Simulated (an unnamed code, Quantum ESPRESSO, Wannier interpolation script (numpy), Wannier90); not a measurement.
# Ru: intrinsic spin Hall effect, part 2 of 2

Aim: the intrinsic spin Hall conductivity of Ru and its change with filling.

Quantum ESPRESSO and Wannier90; PBE, plane waves, spinors with spin–orbit coupling; Wannier interpolation.

So far. Step 2 (Self-consistent run): The run, held to time reversal, converged; its Fermi energy lies at 23.82 eV on this program's zero.

## 7. Check of the interpolation

Level of this step: PBE plane-wave DFT on spinors with spin-orbit coupling, PseudoDojo norm-conserving fully relativistic potentials; Wannier interpolation (Wannier90).

Before any sum the model is held against the path.

File w.win:

```
(the same file with)
geninterp = true
```

On the command line:

```console
$ OMP_NUM_THREADS=1 postw90.x w > geninterp.out
```

The log of the run:

```text
[excerpt: banners, tables of k-points and intermediate centres left out]
                                    SYSTEM
                                    ------
                              Lattice Vectors (Ang)
                    a_1     2.705800   0.000000   0.000000
                    a_2    -1.352900   2.343292   0.000000
                    a_3     0.000000   0.000000   4.281900
                   Unit Cell Volume:      27.14929  (Ang^3)
                        Reciprocal-Space Vectors (Ang^-1)
                    b_1     2.322117   1.340675  -0.000000
                    b_2     0.000000   2.681350   0.000000
                    b_3     0.000000  -0.000000   1.467383
 *----------------------------------------------------------------------------*
 |   Site       Fractional Coordinate          Cartesian Coordinate (Ang)     |
 +----------------------------------------------------------------------------+
 | ru   1   0.33333   0.66667   0.25000   |   -0.00000   1.56219   1.07048    |
 | ru   2   0.66667   0.33333   0.75000   |    1.35290   0.78110   3.21143    |
 *----------------------------------------------------------------------------*
 *-------------------------------- POSTW90 -----------------------------------*
 |  Number of Wannier Functions               :                36             |
 |  Number of electrons per state             :                 1             |
 |  Scissor shift applied to conduction bands :             0.000             |
 |  Number of valence bands                   :       not defined             |
 |  Fermi energy (eV)                         :             0.000             |
 |  Output verbosity (1=low, 5=high)          :                 1             |
 |  Timing Level (1=low, 5=high)              :                 1             |
[... cut ...]
 *----------------------------------------------------------------------------*
 *----------------------------------------------------------------------------*
 *------------------------Generic Band Interpolation--------------------------*
 |  Compute Properties at given k-points      :                 T             |
 |  Calculate band gradients                  :                 F             |
 |  Write data into a single file             :                 T             |
 *----------------------------------------------------------------------------*
 *---------------------------------- K-MESH ----------------------------------*
 +----------------------------------------------------------------------------+
 |                    Distance to Nearest-Neighbour Shells                    |
 |                    ------------------------------------                    |
 |          Shell             Distance (Ang^-1)          Multiplicity         |
 |          -----             -----------------          ------------         |
 +----------------------------------------------------------------------------+
 | The b-vectors are chosen automatically                                     |
 | The following shells are used:                       1,  2                 |
 +----------------------------------------------------------------------------+
 |                        Shell   # Nearest-Neighbours                        |
 |                        -----   --------------------                        |
 |                          1               6                                 |
 |                          2               2                                 |
 +----------------------------------------------------------------------------+
 | Completeness relation is fully satisfied [Eq. (B1), PRB 56, 12847 (1997)]  |
 +----------------------------------------------------------------------------+
 |                  b_k Vectors (Ang^-1) and Weights (Ang^2)                  |
 |                  ----------------------------------------                  |
 |            No.         b_k(x)      b_k(y)      b_k(z)        w_b           |
 |            ---        --------------------------------     --------        |
 +----------------------------------------------------------------------------+
 |                           b_k Directions (Ang^-1)                          |
 |                           -----------------------                          |
 |            No.           x           y           z                         |
 |            ---        --------------------------------                     |
 +----------------------------------------------------------------------------+
 Reading restart information from file w.chk :
 written on   at 19:56:46 ... done
 *---------------------------------------------------------------------------*
 |                      Generic Band Interpolation routines                  |
 *---------------------------------------------------------------------------*
 |                                All done.                                  |
 *---------------------------------------------------------------------------*
 *===========================================================================*
 *===========================================================================*
 All done: postw90 exiting
```

Wannier model against the run's bands. The electronic bands at the labelled points (eV, zero at the Fermi level; # counts the bands kept):

| point | #13 | #14 | #15 | #16 | #17 | #18 | #19 | #20 |
| --- | --- | --- | --- | --- | --- | --- | --- | --- |
| Γ | -1.90 | -1.90 | -1.54 | -1.54 | -1.39 | -1.39 | 1.00 | 1.00 |
| halfway | -1.63 | -1.63 | -1.00 | -1.00 | -0.74 | -0.74 | -0.43 | -0.43 |
| M | -1.62 | -1.62 | 1.31 | 1.31 | 1.67 | 1.67 | 1.87 | 1.87 |
| halfway | -1.54 | -1.54 | 1.01 | 1.01 | 1.38 | 1.38 | 1.56 | 1.56 |
| K | -1.19 | -1.19 | 0.83 | 0.83 | 0.97 | 0.97 | 1.34 | 1.34 |
| halfway | -1.58 | -1.58 | -1.01 | -1.01 | -0.20 | -0.20 | 0.63 | 0.63 |
| Γ | -1.90 | -1.90 | -1.54 | -1.54 | -1.39 | -1.39 | 1.00 | 1.00 |
| halfway | -2.27 | -2.27 | -0.77 | -0.77 | -0.70 | -0.70 | -0.66 | -0.66 |
| A | -2.76 | -2.76 | -2.71 | -2.71 | 0.34 | 0.34 | 0.42 | 0.42 |
| halfway | -1.69 | -1.69 | -1.68 | -1.68 | 0.42 | 0.42 | 0.43 | 0.43 |
| L | 0.32 | 0.32 | 0.33 | 0.33 | 1.55 | 1.55 | 1.58 | 1.58 |

The same for DFT:

| point | #13 | #14 | #15 | #16 | #17 | #18 | #19 | #20 |
| --- | --- | --- | --- | --- | --- | --- | --- | --- |
| Γ | -1.90 | -1.90 | -1.54 | -1.54 | -1.39 | -1.39 | 1.00 | 1.00 |
| M | -1.62 | -1.62 | 1.31 | 1.31 | 1.67 | 1.67 | 1.87 | 1.87 |
| K | -1.19 | -1.19 | 0.83 | 0.83 | 0.97 | 0.97 | 1.34 | 1.34 |
| Γ | -1.90 | -1.90 | -1.54 | -1.54 | -1.39 | -1.39 | 1.00 | 1.00 |
| A | -2.74 | -2.74 | -2.74 | -2.74 | 0.41 | 0.41 | 0.41 | 0.41 |
| L | 0.34 | 0.34 | 0.34 | 0.34 | 1.57 | 1.57 | 1.57 | 1.57 |

This step gave:

* miss along the path near the Fermi energy, r.m.s.: 0.0136 eV
* miss along the path near the Fermi energy, largest: 0.0774 eV

## 8. Interpolation on dense meshes

Now the model is summed over the zone. Several meshes show the convergence; the finer ones use the symmetry of the state to skip equivalent points.

A script takes Wannier90's subspace and gauge as they are, with no iterations of its own, and reads the exact spin matrices. Pairs of states closer than 0.02 eV are damped in the spin and orbital sums (the key broadening serves the optics alone). Meshes are rounded to multiples of the Wannier mesh, and the results are averaged over the point group, which imposes its zeros and equalities. 

File berry.in:

```
seed = w
model = wannier90
reduce_mesh = true
fermi_energy = 23.82120
temperature = 300
threads = 2
electrons = 16
meshes = 24 24 12  54 54 27  78 78 39
outer_window = 15.53 68.82
frozen_window = 15.53 26.82
broadening = 0.05
```

On the command line:

```console
$ python berry.py berry.in
```

The log of the run:

```text
Wannier interpolation of Berry-phase quantities

 bands 74, functions 36, k-points 108 (6 6 3), neighbours 8
 states in the outer window: 66 to 72; frozen: 20 to 24
 subspace: Omega_I = 28.6329 A^2 [...]; least singular value of the projections 8.69e-02; [...]; share on the trial orbitals 0.9912
 total spread 36.6618 A^2
   n      centre (A)                     spread (A^2)
   1    0.2925    1.9834    0.6661     1.1282
   2    0.2930    1.9831    0.6660     1.1282
   3    0.1093    2.0026    1.5321     1.1592
   4    0.1093    2.0028    1.5320     1.1591
   5   -0.6684    1.8178    0.8855     1.1637
   6   -0.6683    1.8180    0.8851     1.1637
[...]
sums are averaged over 48 operations of the point group (24 with time reversal)
 Fermi level of the model for 16 electrons at 300 K: 23.7300 eV (-91 meV from the typed one)
 model ready after 18 s

 anomalous Hall conductivity at the Fermi level (S/cm)
   mesh            T = 0: yz          zx          xy    |  T: yz          zx          xy       seconds   points summed
   24   24   12          0.0         0.0         0.0  |         0.0         0.0         0.0      18.8      6912
   54   54   27          0.0         0.0         0.0  |         0.0         0.0         0.0      18.0      6480
   78   78   39          0.0         0.0         0.0  |         0.0         0.0         0.0      42.0     15876
 mesh 24 24 12: spin Hall z:xy x:yz y:zx       5.5      84.0      63.4; orbital    6502.3    7696.0    5501.3; Nernst   0.000   0.000   0.000
 mesh 54 54 27: spin Hall z:xy x:yz y:zx      63.2      90.3     140.4; orbital    6358.2    7693.2    5542.0; Nernst   0.000   0.000   0.000
 mesh 78 78 39: spin Hall z:xy x:yz y:zx      59.2      93.7     132.8; orbital    6396.7    7709.4    5522.8; Nernst   0.000   0.000   0.000
 largest part removed by the averaging on the shifted mesh 24 24 12 (noise of model and mesh): ahc 1, shc 44, ohc 123

 at the Fermi level, T = 300 K: states below 16.005, density of states 1.599 /eV a cell
[...]
plasma energies xx yy zz (eV):    8.178    8.178    9.285
[...]
spin Hall conductivity ((hbar/e) S/cm); rows current, columns field
   x         0.0        0.0        0.0
             0.0        0.0       93.7
             0.0     -132.8        0.0
   y         0.0        0.0      -93.7
             0.0        0.0        0.0
           132.8        0.0        0.0
   z         0.0       59.2        0.0
           -59.2        0.0        0.0
             0.0        0.0        0.0
 orbital (atom-centred) Hall conductivity ((hbar/e) S/cm); rows current, columns field
   x         0.0        0.0        0.0
             0.0        0.0     7709.4
             0.0    -5522.8        0.0
   y         0.0        0.0    -7709.4
             0.0        0.0        0.0
          5522.8        0.0        0.0
   z         0.0     6396.7        0.0
         -6396.7        0.0        0.0
             0.0        0.0        0.0
[...]
done after 97 s
```

Wall time 97 s (2 threads); peak memory 0.49 GiB; 3.1 min of CPU time.

Counting electrons on the dense mesh moves the Fermi energy by -91 meV from the typed one; the mesh and smearing of the self-consistent run and the miss of the model all enter. All sums of the script use the moved value.

The model follows the run's bands within 1.5 eV of the Fermi energy to 14 meV r.m.s. and 77 meV at worst, inside the 50 and 400 meV that were set as limits.

On the meshes from coarse to fine the spin Hall component z:xy at 300 K reads 6, 63 and 59 (hbar/e) S/cm. The last step changes it by about 7 %.

T = 300 K, mesh [78, 78, 39]. Spin Hall conductivity against shift of the Fermi energy, zero at the neutral filling; values in (hbar/e) S/cm:

| shift of the Fermi energy (eV) | z:xy | x:yz | y:zx |
| --- | --- | --- | --- |
| -1.50 | -207 | -147 | -234 |
| -1.35 | -309 | -192 | -291 |
| -1.20 | -332 | 60.6 | -63.7 |
| -1.05 | -222 | 145 | -60.5 |
| -0.95 | -322 | 167 | 37.5 |
| -0.80 | -279 | 214 | 208 |
| -0.65 | -152 | 325 | 420 |
| -0.50 | -192 | 182 | 306 |
| -0.35 | -158 | 22.6 | 125 |
| -0.20 | -71.1 | 37.4 | 114 |
| -0.05 | 10.7 | 75.2 | 120 |
| 0.00 | 59.2 | 93.7 | 133 |
| 0.05 | 90.3 | 111 | 143 |
| 0.20 | 183 | 164 | 167 |
| 0.35 | 219 | 183 | 175 |
| 0.50 | 264 | 249 | 251 |
| 0.65 | 363 | 492 | 510 |
| 0.80 | 330 | 521 | 567 |
| 0.95 | 126 | 481 | 569 |
| 1.05 | 55.1 | 594 | 656 |
| 1.20 | 684 | 614 | 697 |
| 1.35 | 793 | 778 | 918 |
| 1.50 | 1038 | 1044 | 1287 |

The orbital current is built from atom-centred L of all projected shells; its size, and at times its sign, hang on that choice and on the model.

T = 300 K, mesh [78, 78, 39]. Orbital Hall conductivity against shift of the Fermi energy, zero at the neutral filling; values in (hbar/e) S/cm:

| shift of the Fermi energy (eV) | z:xy | x:yz | y:zx |
| --- | --- | --- | --- |
| -1.50 | 5872 | 6508 | 3871 |
| -1.40 | 6017 | 6592 | 4113 |
| -1.30 | 5958 | 6659 | 4327 |
| -1.20 | 5742 | 6706 | 4606 |
| -1.10 | 5517 | 6720 | 4905 |
| -1.00 | 5363 | 6794 | 5177 |
| -0.90 | 5284 | 6902 | 5401 |
| -0.80 | 5438 | 7010 | 5511 |
| -0.65 | 6016 | 7140 | 5410 |
| -0.55 | 6286 | 7176 | 5416 |
| -0.45 | 6383 | 7160 | 5419 |
| -0.35 | 6372 | 7191 | 5405 |
| -0.25 | 6393 | 7343 | 5444 |
| -0.15 | 6415 | 7497 | 5469 |
| -0.05 | 6437 | 7642 | 5482 |
| 0.00 | 6397 | 7709 | 5523 |
| 0.05 | 6398 | 7783 | 5538 |
| 0.15 | 6278 | 7903 | 5635 |
| 0.25 | 6136 | 7983 | 5766 |
| 0.35 | 5954 | 8100 | 5897 |
| 0.45 | 5769 | 8055 | 6088 |
| 0.55 | 5497 | 7740 | 6310 |
| 0.65 | 5320 | 7253 | 6409 |
| 0.80 | 5005 | 6091 | 6334 |
| 0.90 | 4617 | 5343 | 6258 |
| 1.00 | 4338 | 4744 | 6032 |
| 1.10 | 4206 | 4278 | 5408 |
| 1.20 | 3871 | 3823 | 4195 |
| 1.30 | 3563 | 3376 | 2853 |
| 1.40 | 3156 | 2943 | 1681 |
| 1.50 | 2062 | 2382 | 449 |

Lorentzian half width 0.05 eV; sound only where both levels lie in the frozen window. Table of interband conductivity by photon energy:

| photon energy (eV) | Re xx = Re yy (S/cm) | Re zz (S/cm) |
| --- | --- | --- |
| 0.0000 | 829 | 1012 |
| 0.2500 | 1862 | 2069 |
| 0.5000 | 1692 | 3136 |
| 0.7500 | 1960 | 8361 |
| 1.0000 | 2924 | 11916 |
| 1.2500 | 4780 | 7577 |
| 1.5000 | 8107 | 8492 |
| 1.7500 | 13466 | 11455 |
| 2.0000 | 18039 | 13757 |
| 2.2500 | 20550 | 13831 |
| 2.5000 | 16450 | 10495 |
| 2.7500 | 14935 | 9260 |
| 3.0000 | 16277 | 10709 |
| 3.2500 | 13929 | 10409 |
| 3.5000 | 9981 | 10382 |
| 3.7500 | 8349 | 12177 |
| 4.0000 | 7171 | 12923 |
| 4.2500 | 6054 | 8265 |
| 4.5000 | 6404 | 6791 |
| 4.7500 | 6576 | 5486 |
| 5.0000 | 5007 | 4906 |
| 5.2500 | 4431 | 4464 |
| 5.5000 | 4204 | 3848 |
| 5.7500 | 3820 | 3419 |
| 6.0000 | 3601 | 3447 |

## 9. Spin Hall conductivity by postw90

postw90 gives one component by its own formula, as a check of size and sign.

File w.win:

```
(the same file with)
berry = true
berry_task = shc
shc_method = qiao
berry_kmesh = 18 18 9
shc_alpha = 2
shc_beta = 3
shc_gamma = 1
kubo_adpt_smr = false
kubo_smr_fixed_en_width = 0.02
fermi_energy_min = 22.8212
fermi_energy_max = 24.8212
fermi_energy_step = 0.1
```

On the command line:

```console
$ OMP_NUM_THREADS=1 mpirun -n 2 postw90.x w > shc.out
```

The log of the run:

```text
[excerpt: banners, tables of k-points and intermediate centres left out]
                                    SYSTEM
                                    ------
                              Lattice Vectors (Ang)
                    a_1     2.705800   0.000000   0.000000
                    a_2    -1.352900   2.343292   0.000000
                    a_3     0.000000   0.000000   4.281900
                   Unit Cell Volume:      27.14929  (Ang^3)
                        Reciprocal-Space Vectors (Ang^-1)
                    b_1     2.322117   1.340675  -0.000000
                    b_2     0.000000   2.681350   0.000000
                    b_3     0.000000  -0.000000   1.467383
 *----------------------------------------------------------------------------*
 |   Site       Fractional Coordinate          Cartesian Coordinate (Ang)     |
 +----------------------------------------------------------------------------+
 | ru   1   0.33333   0.66667   0.25000   |   -0.00000   1.56219   1.07048    |
 | ru   2   0.66667   0.33333   0.75000   |    1.35290   0.78110   3.21143    |
 *----------------------------------------------------------------------------*
 *-------------------------------- POSTW90 -----------------------------------*
 |  Number of Wannier Functions               :                36             |
 |  Number of electrons per state             :                 1             |
 |  Scissor shift applied to conduction bands :             0.000             |
 |  Number of valence bands                   :       not defined             |
 |  Fermi energy     :      21 steps from   22.821 to   24.821 eV             |
 |  Output verbosity (1=low, 5=high)          :                 1             |
 |  Timing Level (1=low, 5=high)              :                 1             |
[... cut ...]
 +----------------------------------------------------------------------------+
 | Completeness relation is fully satisfied [Eq. (B1), PRB 56, 12847 (1997)]  |
 +----------------------------------------------------------------------------+
 |                  b_k Vectors (Ang^-1) and Weights (Ang^2)                  |
 |                  ----------------------------------------                  |
 |            No.         b_k(x)      b_k(y)      b_k(z)        w_b           |
 |            ---        --------------------------------     --------        |
 +----------------------------------------------------------------------------+
 |                           b_k Directions (Ang^-1)                          |
 |                           -----------------------                          |
 |            No.           x           y           z                         |
 |            ---        --------------------------------                     |
 +----------------------------------------------------------------------------+
 Reading restart information from file w.chk :
 written on   at 19:56:46 ... done
 Reading overlaps from w.mmn in get_AA_R
 Reading spin matrices from w.spn in get_SS_R : Created
 Reading spin matrices from w.spn in get_SHC_R : Created
 Reading overlaps from w.mmn in get_SHC_R
 Properties calculated in module  b e r r y
   * Spin Hall Conductivity
     Qiao's SHC (Phys.Rev.B 98.214402)
     Fermi energy scan
 Calculation started
   k-points       wall      diff
 Interpolation grid: 18 18 9
 Using fixed smearing
       fixed smearing width    0.020 eV
 Output data files related to Spin Hall conductivity:
   * w-shc-fermiscan.dat
 All done: postw90 exiting
```

T = 0 K, mesh [18, 18, 9]. The spin Hall conductivity, x:yz by shift of the Fermi energy, zero at the Fermi energy typed for the model:

| shift of the Fermi energy (eV) | spin Hall conductivity, x:yz ((hbar/e) S/cm) |
| --- | --- |
| -1.000 | -125 |
| -0.900 | -86.3 |
| -0.800 | 440 |
| -0.700 | 258 |
| -0.600 | 41.8 |
| -0.500 | 27.2 |
| -0.400 | 44.6 |
| -0.300 | 118 |
| -0.200 | 93.1 |
| -0.100 | 40.4 |
| 0.000 | 59.6 |
| 0.100 | 62.3 |
| 0.200 | 205 |
| 0.300 | 118 |
| 0.400 | 141 |
| 0.500 | 214 |
| 0.600 | 658 |
| 0.700 | 462 |
| 0.800 | 253 |
| 0.900 | 362 |
| 1.000 | 436 |

The scan is centred on the Fermi energy typed for the model. At zero temperature and on this coarse mesh it is a rough check: at zero shift it gives 59.6, and the dense sum at 300 K gave 93.7 for this component, at a Fermi energy moved by -91 meV.

## 10. What came out

```json
{"spin Hall conductivity z:xy (spin:current,field) at 300 K": "59 (hbar/e) S/cm", "orbital Hall conductivity z:xy at 300 K, atom-centred L of all projected shells": "6397 (hbar/e) S/cm", "Wannier functions": "36, miss along the path 14 meV r.m.s. near the Fermi energy"}
```

**Reading.** The spin Hall conductivity z:xy is 59 (hbar/e) S/cm (in doubt, see below). Within ±1.0 eV this spin Hall component is largest in size, about 363, with the Fermi energy shifted by 0.65 eV, and it changes sign in that range; away from zero shift the mesh wasn't checked. The largest component of the tensor is another one, x:zy with -133 on the last mesh and -140 on the one before. In doubt: the spin Hall value (on the coarsest mesh the averaging over the point group removed a part that isn't small against it). Only the intrinsic part is computed; wherever there are carriers, scattering adds side-jump and skew parts of either sign.

[Logs and program files are shortened in this print: banners, set-up blocks, solver, clock and traceback lines can be left out without a mark of their own.]

[Logs are printed without paths, hosts, clocks, repeated set-up lines and the standing remarks that a program may print on its own settings, such as how far it seeks lower states.]

[Hosts, paths, dates, database ids (printed as entryN), source tags and the programs' standing remarks are cut or masked in the printed files.]

[Where a cell is said to come from a database of computed structures, the database is the Materials Project.]

[Lattice constants of own cells that a recipe calls measured were typed without a cited source.]

[This study's Quantum ESPRESSO runs used version 7.5.]
